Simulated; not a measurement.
# Charge state −1 of H_i (6-fold void) in ScF3 (R-3c), part 2 of 2

Aim: the structure, spin and electronic states of H_i (6-fold void) in ScF3 (R-3c) with charge −1. The model is a cell of 64 host atoms with 1 H put in.

Plane-wave PAW DFT, LDA; relaxation and single points of a defect supercell at fixed charge in a uniform background.

So far: The structure; Relaxation, LDA.

## Step 3: Single point on the relaxed structure

Level of this step: plane-wave PAW DFT, LDA; single point of a charged defect supercell on the structure relaxed with LDA.

This run also reports how far each state near the gap is spread.

qm1.point/input.yaml reads:

```yaml
crystal:
  checkpoint: "../qm1.relax_smeared.run"
  host: checkpoint
total_charge: -1
basis:
  ecutwfc: 420
  xc_grid: 2
hamiltonian:
  xc: lda
kpoints:
  mp_grid: { grid: [1, 1, 1] }
scf:
  occupations: { method: fermi_dirac, width: 0.01 }
  max_iter: 80
output:
  forces: true
  eigenvalues: true
  charged_corrections:
    epsilon: 2.25
    static_epsilon: 8.33
    defect_position: [0.130808, 0.130808, 0.130808]
  eigenstates: { localisation: true }
  populations: true
  band_densities: [{ bands: [v1, v1] }, { bands: [c1, c1] }]
  write_density: true
  write_potential: true
  volumetric_format: npy
  elf: true
checkpoint:
  write: "../qm1.point.run"
  compress: false
  write_wavefunctions: false
  write_every: 100000
```

On the command line:

```bash
> dft run input.yaml --threads 4 --pin off --max-ram 7536MiB --backend cpu --events-out ev --progress --plain --runs-dir out
```

Numbers of over 12 decimals in the logs are rounded to 6 here.

Log:

```text
[...]
crystal.checkpoint: the structure is that of <dir>, a `relax` run, at its step 29: its result, under lda at a charge of -1 e; 65 atoms read, 0 with a starting moment; no density is read with it (checkpoint.read); crystal.structure_sha256 for this input is
[...]
Crystal: 65 atoms, lattice volume = 1003.100 Å³
Basis set: ecut = 420 eV, 19603 PW (Γ), exchange–correlation on 160×160×160 points (8 copies of the dense FFT grid, shifted against one another)
Bands: 322, of which v1, the nominal top of the filled ones, is band 257 counted from 1 (256 counted from 0)
Symmetry: 1 space group operations
[...]
k-points: 1
[...]
SCF iter   1: F=—  HF=-71655.247962 eV  |F-HF|=—  |Δ(HF+E_count)|=         —  Δρ=2.34e-2  dr2=3.88e0  ethr=1.77e-3  ⟨swp⟩=4.0  Hψ=1145  notcnv=0  defer=16
[...]
SCF iter  10: F=-71654.125411 eV  HF=-71654.125411 eV  |F-HF|=1.24e-8  |Δ(HF+E_count)|=   1.57e-7  Δρ=9.06e-7  dr2=1.05e-8  ethr=1.95e-11  ⟨swp⟩=13.0  Hψ=2039  notcnv=0
SCF 1 converged in 10 iterations: F = -71654.125411 eV  dr2 = 1.05e-8
[...]
SCF converged after 10 iterations
Free energy (F): -71654.125411 eV
[...]
Internal energy: -71654.125411 eV  (E = F + TS)
E sigma→0 (E₀):  -71654.125411 eV
Fermi energy:    4.329293 eV
[...]
--- Forces (eV/Å), atoms counted from 1 ---
  atom   1  Sc     0.00050994     0.00048853     0.00062539
  atom   2  Sc     0.00098848    -0.00106406    -0.00113795
  [... 3 atoms left out ...]
  atom   6  F     -0.00120487     0.00064635     0.00004663
  atom   7  F     -0.00069813    -0.00004075    -0.00058111
  atom   8  F     -0.00040755     0.00043930    -0.00031347
  [... 2 atoms left out ...]
  atom  11  F     -0.00106025     0.00109439    -0.00085514
  [... 8 atoms left out ...]
  atom  20  F      0.00027425    -0.00014025    -0.00001444
  atom  21  F     -0.00056202     0.00025180    -0.00036565
  atom  22  F     -0.00018386     0.00032313    -0.00027362
  [... 12 atoms left out ...]
  atom  35  F     -0.00044805     0.00017000    -0.00005636
  [... 1 atom left out ...]
  atom  37  F      0.00086079     0.00096864     0.00005598
  [... 27 atoms left out ...]
  atom  65  H     -0.00036354     0.00002671    -0.00177081
  max |Σ_I F_I| component: 1.09e-5 eV/Å
--- Charged-cell corrections in eV (Makov–Payne, q = -1.000 e, ε = 2.250 of the electrons, 8.330 with the ions) ---
[...]
E_corr1          = +0.923274  (monopole, q²α_M/2εL)
  F Makov-Payne    = n/a  (the rows are of the electrons' constant alone; dft place-levels tells what screens the charge)
[...]
--- Band table (eV) ---
[...]
--- Löwdin populations: 65 sites ---
  site symbol       q [e]
     0     Sc      9.6296
     1     Sc      9.6295
  [... 3 atoms left out ...]
     5      F      7.4333
     6      F      7.4420
     7      F      7.4416
  [... 2 atoms left out ...]
    10      F      7.4333
  [... 8 atoms left out ...]
    19      F      7.4408
    20      F      7.4416
    21      F      7.4412
  [... 12 atoms left out ...]
    34      F      7.4412
  [... 1 atom left out ...]
    36      F      7.4337
  [... 27 atoms left out ...]
    64      H      1.2955
  spilling = 0.002324 (of n_electrons = 514.000000)
--- Band densities, each state counted as filled ---
  window                                       electrons  max residual (eV)  cut levels
  bands: [v1, v1]                               2.000000             1.9e-9           0
  bands: [c1, c1]                               2.000000             2.9e-5           0
```

Wall time 5.6 s (4 threads of Intel Xeon 6975P-C (Granite Rapids), shared host); peak memory 1.3 GiB.

The column dr2 measures how far the density is from self-consistency, as an energy; F and HF (Harris–Foulkes) agree once it is small.

States next to the filling edge at the first k-point, on the run's own zero (eigenstates.tsv). The participation number counts the atoms that a state is spread over, of 65; bands count from 0.

```
spin  band  energy (eV)  occupation  participation  largest share on  share
both   251       -0.172        2.00            7.1               F12   0.32
both   252       -0.051        2.00            3.7               F15   0.36
both   253       -0.048        2.00            4.2               F55   0.34
both   254        0.016        2.00            6.5               F15   0.27
both   255        0.108        2.00            9.1               F15   0.18
both   256        2.771        2.00            2.4               H65   0.63
both   257        5.894        0.00           11.8              Sc10   0.12
both   258        5.895        0.00           11.8              Sc10   0.12
both   259        5.986        0.00           22.8              Sc10   0.07
both   260        6.034        0.00           22.3              Sc17   0.07
both   261        6.224        0.00           17.0              Sc42   0.09
```

Under LDA at the zone centre alone, the highest filled state is spread over 2 of 65 atoms, and the lowest empty one, 3.12 eV above it, is spread over 12 of 65 atoms.

Valence electrons by atom (Löwdin), nearest atoms first, with the excess over far atoms of the same element, which can also hold differences between inequivalent host sites (the log counts sites from 0):

```
atom  distance from the centre (Å)  electrons  excess
 H65                          1.72      1.296       -
  F7                          2.61      7.442  -0.002
  F6                          2.71      7.433  -0.011
 F35                          2.75      7.441  -0.003
  F8                          2.79      7.442  -0.002
 F11                          2.84      7.433  -0.011
 F20                          2.85      7.441  -0.003
 F37                          2.87      7.434  -0.010
```

Smooth density of the highest filled band in the bc plane at fractional x = 0.131, through the centre, with atoms of F and H within 0.45 Å of it.

Ten steps, logarithmic in the rise over the least value, from '_' (0.0 Å⁻³) to '@' (1.1 Å⁻³), each cell a mean:
```
__________::==##@@@@%%**==..____________________________________
______::....--++##%%%%**==::____________________________________
____..--==::..--++****++--..____________________________________
____..==--..____..----::__::==::________________________________
______....______________..==##++________________________________
__________________________::==****--____________________________
______________________________--++==::__________________________
________________________________..::..__________________________
________________________________________________________________
________________________________________________________________
________________________________________________________________
________________________________________________________________
________________________________________________________________
________________________________________________________________
________________________________________________________________
________________________________________________________________
________________________________________________________________
________________________________________________________________
________________________________________________________________
____________________....::..____________________________________
____________..______::====--..__________________________________
________..::::::::....----..____________________________________
________..--==++++==--..________________________________________
________..--++##%%##**==::______________________________________
```
Columns run along b (11.2 Å), rows up along c (11.2 Å). Atoms in or near the plane, at fractional coordinates: F at (0.38, 0.37), F at (0.38, 0.13), F at (0.13, 0.39), F at (0.47, 0.78), F at (0.36, 0.63), F at (0.13, 0.87), F at (0.87, 0.38), F at (0.88, 0.13), F at (0.63, 0.39), F at (0.87, 0.88), F at (0.88, 0.64), F at (0.62, 0.89), H at (0.28, 0.97).

Smooth density of the lowest empty band in the bc plane at fractional x = 0.131, through the centre, with atoms of F and H within 0.45 Å of it.

Ten steps, logarithmic in the rise over the least value, from '0' (0.00 × 1e-2 Å⁻³) to '9' (1.95 × 1e-2 Å⁻³), each cell a mean:
```
30000000000000000000001100368997
41000000000000000000001111025676
10000000000000000000000011111122
11000000000000000000000356653112
11100000000000000000010379986301
00000000000000000000012237998630
00000000000000000000012332687642
00000000000000000000001233245532
00000000000000000000000001232110
00000000000000000000000012332000
11000000000000000000000013567520
01000000000000000000000003579974
30000000000000000000012211468997
31000000000000000000012321035665
10000000000000000000001121101111
32100000000000000000000245553123
22110000000000000000000269987411
01100000000000000000012248998640
00000000000000000000012333688642
00000000000000000000001233134432
00000000000000000000000001111110
00000000000000000000000002344211
11000000000000000000000013567631
01100000000000000000000002578873
```
Columns run along b (11.2 Å), rows up along c (11.2 Å). Atoms in or near the plane, at fractional coordinates: F at (0.38, 0.37), F at (0.38, 0.13), F at (0.13, 0.39), F at (0.47, 0.78), F at (0.36, 0.63), F at (0.13, 0.87), F at (0.87, 0.38), F at (0.88, 0.13), F at (0.63, 0.39), F at (0.87, 0.88), F at (0.88, 0.64), F at (0.62, 0.89), H at (0.28, 0.97).

Electrostatic potential energy in the bc plane at fractional x = 0.131, through the centre, with atoms of F and H within 0.45 Å of it. With pseudopotentials it is smooth inside the atoms' cores, unlike the true potential.

Ten even steps from '_' (-40 eV) to '@' (10 eV), each cell a mean:
```
%%@@@@@@@@@@@@%%--..##%%%%######%%@@%%%%@@@@@@@@@@@@%%%%%%%%%%%%
%%%%++==##@@@@@@%%**%%@@%%######%%%%--..--##@@@@@@%%--::==##%%%%
%%%%--____==%%%%%%%%%%@@@@%%%%%%%%%%==____::%%%%@@%%--____--%%%%
@@@@##::__..**%%##**##%%%%##**##%%@@@@++::::##%%%%%%##==..::##@@
@@@@@@%%****%%%%##****##%%==__..++@@@@@@@@%%%%%%####%%%%%%%%@@@@
@@@@@@@@@@@@@@@@%%##**##%%##..__..**@@@@@@@@@@%%%%####%%@@@@@@@@
@@@@@@@@@@@@@@@@@@%%%%%%%%@@%%++==##@@@@@@@@@@@@@@%%%%%%%%@@@@@@
@@@@@@@@@@@@@@@@@@##--==##@@@@@@@@@@@@@@@@@@@@@@@@%%==::==%%@@@@
@@@@@@@@@@@@@@@@@@##..____**@@@@@@@@@@@@@@@@@@@@@@@@==____--%%@@
@@@@@@@@@@@@@@@@@@@@**..__--@@@@@@@@@@@@@@@@@@@@@@@@%%==..::##@@
@@@@@@@@@@@@@@@@@@@@@@%%**##@@@@@@@@@@@@@@@@@@@@@@@@@@@@%%##%%@@
@@@@@@@@@@@@@@@@@@@@@@@@%%%%%%%%@@@@@@@@@@@@@@@@@@@@@@@@%%%%%%%%
%%@@@@@@@@@@@@@@@@@@@@@@%%%%%%%%%%@@@@@@@@@@@@@@@@@@@@%%%%%%%%%%
%%%%==::==%%@@@@@@@@**==++%%%%%%%%%%==::==%%@@@@@@%%==::==##%%%%
%%%%==____::##%%@@@@==____::%%%%%%%%==____::%%%%%%%%==____::##%%
@@@@%%==....**%%%%%%##--____++@@@@@@%%==....**%%%%%%%%==....**@@
@@@@@@@@%%%%%%%%####%%%%**++%%@@@@@@@@@@%%##%%%%####%%%%%%##@@@@
@@@@@@@@@@@@@@%%%%####%%@@@@@@@@@@@@@@@@@@@@@@%%%%####%%@@@@@@@@
@@@@@@@@@@@@@@@@@@%%%%%%@@@@@@@@@@@@@@@@@@@@@@@@@@%%%%%%%%@@@@@@
@@@@@@@@@@@@@@@@@@@@==--++%%@@@@@@@@@@@@@@@@@@@@@@%%==::==%%@@@@
@@@@@@@@@@@@@@@@@@@@==____--%%@@@@@@@@@@@@@@@@@@@@@@++____::%%@@
@@@@@@@@@@@@@@@@@@@@%%--__..##@@@@@@@@@@@@@@@@@@@@@@@@==....**@@
@@@@@@@@@@@@@@@@@@@@@@%%##**%%@@@@@@@@@@@@@@@@@@@@@@@@@@####%%@@
@@@@@@@@@@@@@@%%**%%@@@@%%%%%%@@@@@@@@@@@@@@@@@@@@@@@@@@%%%%%%%%
```
Columns run along b (11.2 Å; values clipped at the 3rd and 97th percentile), rows up along c (11.2 Å). Atoms in or near the plane, at fractional coordinates: F at (0.38, 0.37), F at (0.38, 0.13), F at (0.13, 0.39), F at (0.47, 0.78), F at (0.36, 0.63), F at (0.13, 0.87), F at (0.87, 0.38), F at (0.88, 0.13), F at (0.63, 0.39), F at (0.87, 0.88), F at (0.88, 0.64), F at (0.62, 0.89), H at (0.28, 0.97).

From the caveats of place-levels on the LDA run of this state at the zone centre alone, each cut to its opening words:

- charge −1: its only k-point is the zone centre, where a defect's energies can be off by tenths of an eV or more
- charge −1: its alignment with the host at atomic sites is doubtful: the mean over the far sites moves by +0.1034 eV from their farther parts to their nearer, more than [...]
- charge −1: the far atoms show a dipole or second moment of the defect's charge, for which the correction takes or leaves out 1.496 eV: further moments aren't read, and [...]

## Step 4: Results

```json
{
  "charge": "−1",
  "total moment": "none, the run has no spin polarisation",
  "energy gained in the first finished relaxation of this state as set up": "2.37 eV, from the start as set up",
  "largest displacement from the places given at the start": "1.72 Å",
  "neighbours of H65": "Sc 2.00, Sc 2.00, F 2.19, F 2.49, F 2.49, F 2.50, F 2.50 Å",
  "correction by place-levels, image charge and alignment (LDA)": "0.14 eV",
  "highest filled state at the first k-point": "spread over 2 of 65 atoms",
  "lowest empty state at the first k-point": "3.12 eV above it, spread over 12 of 65 atoms"
}
```

**Reading.** At charge −1 the cell relaxes by 2.37 eV from its start (a figure that depends in part on that start) in its first finished relaxation; after the last one (LDA) atoms stand up to 1.72 Å from the places given at the start; at the first k-point the highest filled state is spread over 2 of 65 atoms and the lowest empty one lies 3.12 eV above it. place-levels (LDA) holds charge −1 at 0 μB, and puts (0/−1) at 4.35 eV above the valence top, with a gap of 6.35 eV. The energy fell by 2.366 eV from the randomly displaced start; against the sites as typed, H65 ends farthest off, by 1.72 Å, once the mean shift is taken out. H65 ends 1.72 Å from where it was put, so the defect's name tells the start alone. Against a neutral run at the same places, place-levels reads the difference in charge as narrow (1.01 Å where it is widest against the cell, wide from 1.59 Å); the carrier so read can be that of either run. Keep in mind: sampling at the zone centre alone can move energies of charged and open-shell states by tenths of an eV or more in cells of this size; LDA makes the gap too small and tends to spread out bound carriers.

[Logs are printed without paths, hosts, clocks, repeated set-up lines and the standing remarks that a program may print on its own settings, such as how far it seeks lower states.]

[Hosts, paths, dates, database ids (printed as entryN), source tags and the programs' standing remarks are cut or masked in the printed files.]

[A defect's name tells the site on which it was built; relaxed atoms can leave that site.]

[For some hosts the program warned that the k-mesh of the response run may be too coarse for force constants and the static dielectric constant; such warnings are not shown here.]
